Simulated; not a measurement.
# Charge state +1 of V_N (site 1) in Al2GaN3 (Cm), part 2 of 2

One charge state (+1) of a vacancy in Al2GaN3 (Cm), run in a cell of 24 host atoms with 1 N taken out.

Plane-wave PAW DFT, LDA; relaxation and single points of a defect supercell at fixed charge in a uniform background.

So far: Set-up; Relaxation, LDA.

## (3) Levels and charges at this geometry

Level of this step: plane-wave PAW DFT, LDA; single point of a charged defect supercell on the structure relaxed with LDA; PAW set soft_1.

The relaxed structure is kept and the sampling changed to a 2×2×2 shifted mesh. This run also reports how far each state near the gap is spread.

The sampling is now a 2×2×2 shifted mesh.

Input file qp1.point/input.yaml:

```yaml
crystal:
  checkpoint: "../qp1.relax.run"
  host: checkpoint
total_charge: 1
basis:
  ecutwfc: 420
  xc_grid: 2
hamiltonian:
  xc: lda
  pseudopotentials: { kind: paw, paw: { folder: soft_1 }, xc_functional: pbe }
kpoints:
  mp_grid: { grid: [2, 2, 2], shift: [0.5, 0.5, 0.5] }
scf:
  occupations: { method: fermi_dirac, width: 0.01 }
  max_iter: 60
output:
  forces: true
  eigenvalues: true
  charged_corrections:
    epsilon: [[4.98, 0.0, -0.08], [0.0, 4.83, 0.0], [-0.08, 0.0, 4.87]]
    static_epsilon: [[9.47, 0.0, -0.51], [0.0, 8.52, 0.0], [-0.51, 0.0, 8.8]]
    defect_position: [0.409165, 0.636662, 0.515055]
  eigenstates: { localisation: true }
  populations: true
  band_densities: [{ bands: [v1, v1] }, { bands: [c1, c1] }]
  write_density: true
  write_potential: true
  volumetric_format: npy
checkpoint:
  write: "../qp1.point.run"
  compress: false
  write_wavefunctions: false
  write_every: 100000
```

On the command line:

```console
dft run input.yaml --threads 8 --pin off --max-ram 15073MiB --backend cpu --events-out ev --progress --plain --runs-dir out
```

Numbers of over 12 decimals in the logs are rounded to 6 here.

What it wrote:

```text
[...]
crystal.checkpoint: the structure is that of <dir>, a `relax` run, at its step 8: its result, under lda at a charge of 1 e; 23 atoms read, 0 with a starting moment; no density is read with it (checkpoint.read); crystal.structure_sha256 for this input is
[...]
Crystal: 23 atoms, lattice volume = 251.943 Å³
Basis set: ecut = 420 eV, 4951 PW (Γ), exchange–correlation on 90×80×100 points (8 copies of the dense FFT grid, shifted against one another)
Bands: 88, of which v1, the nominal top of the filled ones, is band 65 counted from 1 (64 counted from 0)
Symmetry: 1 space group operations
[...]
k-points: 4 of 8 (time reversal used)
[...]
SCF iter   1: F=—  HF=-23095.344759 eV  |F-HF|=—  |Δ(HF+E_count)|=         —  Δρ=1.39e-1  dr2=5.01e1  ethr=3.10e-3  ⟨swp⟩=6.2  Hψ=1359  notcnv=0  defer=21
[...]
SCF iter   9: F=-23078.316756 eV  HF=-23078.316756 eV  |F-HF|=7.68e-8  |Δ(HF+E_count)|=   3.95e-7  Δρ=6.55e-6  dr2=9.34e-8  ethr=7.69e-11  ⟨swp⟩=16.8  Hψ=2973  notcnv=0
SCF 1 converged in 9 iterations: F = -23078.316756 eV  dr2 = 9.34e-8
[...]
SCF converged after 9 iterations
Free energy (F): -23078.316756 eV
[...]
Internal energy: -23078.316756 eV  (E = F + TS)
E sigma→0 (E₀):  -23078.316756 eV
Fermi energy:    9.666592 eV
[...]
--- Forces (eV/Å), atoms counted from 1 ---
  atom   1  Al    -0.06779152    -0.00223131    -0.04166220
  atom   2  Al    -0.09222405    -0.03763739    -0.04287034
  atom   3  Al    -0.06516316     0.06509853     0.04260089
  [... 4 atoms left out ...]
  atom   8  N      0.02502793    -0.04247265     0.04571778
  atom   9  N      0.01904905     0.08134916     0.00084914
  atom  10  N     -0.01935216    -0.06191223    -0.00114175
  atom  11  N      0.03539377    -0.06355359     0.00489459
  [... 2 atoms left out ...]
  atom  14  Al     0.06422312    -0.08614372    -0.00595287
  [... 7 atoms left out ...]
  atom  22  N     -0.06001623     0.01039255     0.02212471
  atom  23  N      0.02237369    -0.12221604     0.03209943
  max |Σ_I F_I| component: 1.35e-4 eV/Å
[...]
F Makov-Payne    = n/a  (the rows are of the electrons' constant alone; dft place-levels tells what screens the charge)
[...]
--- Band table (eV) ---
[...]
[... further k-points left out ...]
--- Löwdin populations: 23 sites ---
  site symbol       q [e]
     0     Al      2.0436
     1     Al      2.0647
     2     Al      2.0665
  [... 4 atoms left out ...]
     7      N      5.9063
     8      N      5.7888
     9      N      5.8532
    10      N      5.9150
  [... 2 atoms left out ...]
    13     Al      2.0875
  [... 7 atoms left out ...]
    21      N      5.8446
    22      N      5.9118
  spilling = 0.004222 (of n_electrons = 130.000000)
--- Band densities, each state counted as filled ---
  window                                       electrons  max residual (eV)  cut levels
  bands: [v1, v1]                               2.000000            6.4e-10           0
  bands: [c1, c1]                               2.000000             2.1e-4           0
```

The job ended after 2.5 s (8 threads of Arm Neoverse V2, shared host; peak memory 0.68 GiB; 17 s of CPU time).

Under LDA at a 2×2×2 shifted mesh the largest force component on this structure is 0.21 eV/Å, so it isn't at rest in these settings.

States next to the filling edge at the first k-point, on the run's own zero (eigenstates.tsv). The participation number counts the atoms that a state is spread over, of 23; bands count from 0.

```csv
spin,band,energy (eV),occupation,participation,largest share on,share
both,59,6.700,2.00,8.7,N7,0.17
both,60,6.850,2.00,11.2,N8,0.17
both,61,6.902,2.00,11.5,N23,0.15
both,62,7.095,2.00,10.7,N21,0.18
both,63,7.168,2.00,14.0,N21,0.14
both,64,7.961,2.00,11.4,Al14,0.15
both,65,11.376,0.00,10.0,Al3,0.19
both,66,11.740,0.00,10.8,Al2,0.20
both,67,11.969,0.00,10.1,Al14,0.20
both,68,12.819,0.00,21.2,Al2,0.07
both,69,13.157,0.00,22.0,Al4,0.06
```

Under LDA at the first k-point of a 2×2×2 shifted mesh, the highest filled state is spread over 11 of 23 atoms, and the lowest empty one, 3.41 eV above it, is spread over 10 of 23 atoms.

Löwdin populations of the atoms near the centre, and their excess over far atoms of the same element, which can also hold differences between inequivalent host sites (the log counts sites from 0):

```csv
atom,distance from the centre (Å),electrons,excess
Al14,1.92,2.088,0.181
Al2,1.94,2.065,0.159
Al3,1.95,2.067,0.160
Al1,1.99,2.044,0.137
N9,3.04,5.789,-0.079
N23,3.06,5.912,0.044
N10,3.06,5.853,-0.015
N11,3.07,5.915,0.047
```

Smooth density of the highest filled band in the bc plane at fractional x = 0.409, through the centre, with atoms of Al and N within 0.45 Å of it.

Ten steps, logarithmic in the rise over the least value, from '0' (0.00 Å⁻³) to '9' (0.11 Å⁻³), each cell a mean:
```
0000013687311110
0000002577533221
1000002598642233
2101123576311122
1111223322444321
0112221146788652
1123312468999863
2344324689999864
2343236899999864
2332147899999863
2220147899999741
3210146788887512
2100024567765223
1011101344431233
0012320012100221
0002331000000000
0001211122100000
0000001244310000
0000002466410000
```
Columns run along b (5.9 Å), rows up along c (7.4 Å). Atoms in or near the plane, at fractional coordinates: Al at (0.90, 0.38), Al at (0.78, 0.78), N at (0.53, 0.90).

Smooth density of the lowest empty band in the bc plane at fractional x = 0.409, through the centre, with atoms of Al and N within 0.45 Å of it.

Ten steps, logarithmic in the rise over the least value, from '_' (0.000 Å⁻³) to '@' (0.073 Å⁻³), each cell a mean:
```
______........::==----::........
..____....__::==####++--::::::..
............--**%%##++--::::::::
::..........::--==----::::------
--......____..::==++**++++****++
==......__..==++**##%%##%%%%%%**
++..----..--**######%%%%%%@@%%##
++::====::++##%%####**##%%@@%%##
++--==--==**%%%%%%**==**%%@@@@%%
==::----++%%@@@@%%**++##@@@@@@##
::..::==##%%@@@@%%####%%@@@@%%++
..::--++##%%%%%%%%%%%%@@@@##==::
::::--==**########%%%%%%%%++::--
::..::::--==++****######**--::--
..____......--==++****++--..::::
..__..::::..::--++++++--..__....
......::::..::--====--::______..
........::..::--==--::..______..
____........::::--::..______....
```
Columns run along b (5.9 Å), rows up along c (7.4 Å). Atoms in or near the plane, at fractional coordinates: Al at (0.90, 0.38), Al at (0.78, 0.78), N at (0.53, 0.90).

Electrostatic potential energy in the bc plane at fractional x = 0.409, through the centre, with atoms of Al and N within 0.45 Å of it. With pseudopotentials it is smooth inside the atoms' cores, unlike the true potential.

Ten even steps from '0' (-9 eV) to '9' (12 eV), each cell a mean:
```
9999999500388888
9999997000164358
8997676000322226
8974445535239616
9845745887148427
9746646997201158
9853468998655689
9866789999988899
8878999999999877
6889988899997423
3799987899984121
3799888899961362
5899989999861231
8888899999874225
8876789999987778
8533689999999999
6312689999999998
6335789989999998
8777899876899998
```
Columns run along b (5.9 Å; values clipped at the 3rd and 97th percentile), rows up along c (7.4 Å). Atoms in or near the plane, at fractional coordinates: Al at (0.90, 0.38), Al at (0.78, 0.78), N at (0.53, 0.90).

## (4) A series in k-mesh

Input file qp1.s0/input.yaml:

```yaml
crystal:
  checkpoint: "../qp1.relax.run"
  host: checkpoint
total_charge: 1
basis:
  ecutwfc: 420
  xc_grid: 2
hamiltonian:
  xc: lda
  pseudopotentials: { kind: paw, paw: { folder: soft_1 }, xc_functional: pbe }
kpoints:
  mp_grid: { grid: [1, 1, 1] }
scf:
  occupations: { method: fermi_dirac, width: 0.01 }
  max_iter: 60
output:
  forces: true
  eigenvalues: true
  charged_corrections:
    epsilon: [[4.98, 0.0, -0.08], [0.0, 4.83, 0.0], [-0.08, 0.0, 4.87]]
    static_epsilon: [[9.47, 0.0, -0.51], [0.0, 8.52, 0.0], [-0.51, 0.0, 8.8]]
    defect_position: [0.409165, 0.636662, 0.515055]
checkpoint:
  write: "../qp1.s0.run"
  compress: false
  write_wavefunctions: false
  write_every: 100000
```

Single points on the same structure, on Arm Neoverse V2, shared host:

```csv
setting,threads,energy less the last (eV),largest force (eV/Å),SCF cycles,time,peak memory (GiB)
1x1x1 Gamma,8,2.8288,0.977,11,0.76 s,0.34
1x1x1 quarter point,8,-0.0169,0.006,10,0.99 s,0.38
1x1x1 zone corner,8,-2.4600,0.673,10,0.76 s,0.40
2x2x2 Gamma,8,0.1296,0.262,9,1.7 s,1.0
3x3x3 Gamma,8,0.0000,0.239,9,5.5 s,1.1
```

From the caveats of place-levels on the LDA run of this state at a 2×2×2 shifted mesh, each cut to its opening words:

- charge +1: it parts from the run at its places by a charge that spreads by about 1.2 Å along one vector (1 Å or more is wide), by its potential at epsilon [[4.98, 0, [...]
- charge +1: its displacements don't fall off away from the defect: farther atoms stand 0.011 Å off the host's places

## (5) Summary of results

```
charge                                                                 : +1
total moment                                                           : none, the run has no spin polarisation
energy gained in the first finished relaxation of this state as set up : 0.71 eV, from the randomly displaced start
largest displacement from the ideal sites                              : 0.08 Å
atoms nearest to the centre                                            : Al 1.92, Al 1.94, Al 1.95, Al 1.99, N 3.04, N 3.06, N 3.06, N 3.07, N 3.08, N 3.10, N 3.11, N 3.11, N 3.11, N 3.12 Å
highest filled state at the first k-point                              : spread over 11 of 23 atoms
lowest empty state at the first k-point                                : 3.41 eV above it, spread over 10 of 23 atoms
```

**Reading.** At charge +1 the cell relaxes by 0.71 eV from its start (a figure that depends in part on that start) in its first finished relaxation; after the last one (LDA) atoms stand up to 0.08 Å from the ideal sites; at the first k-point the highest filled state is spread over 11 of 23 atoms and the lowest empty one lies 3.41 eV above it. place-levels (LDA) holds charge +1 at 0 μB, and puts (+2/+1) at -0.27 eV and (+1/0) at 3.26 eV above the valence top, with a gap of 3.54 eV. The energy fell by 0.712 eV from the randomly displaced start; against the sites as typed, Al1 ends farthest off, by 0.08 Å, once the mean shift is taken out. Against a neutral run at the same places, place-levels reads the difference in charge as wide (1.19 Å where it is widest against the cell, wide from 0.95 Å); the carrier so read can be that of either run. What this leaves open: the images are only 5.9 Å apart; LDA makes the gap too small and tends to spread out bound carriers; force components of up to 0.21 eV/Å remain in a run at the final settings.

[Logs are printed without paths, hosts, clocks, repeated set-up lines and the standing remarks that a program may print on its own settings, such as how far it seeks lower states.]

[Hosts, paths, dates, database ids (printed as entryN), source tags and the programs' standing remarks are cut or masked in the printed files.]

[A defect's name tells the site on which it was built; relaxed atoms can leave that site.]

[For some hosts the program warned that the k-mesh of the response run may be too coarse for force constants and the static dielectric constant; such warnings are not shown here.]
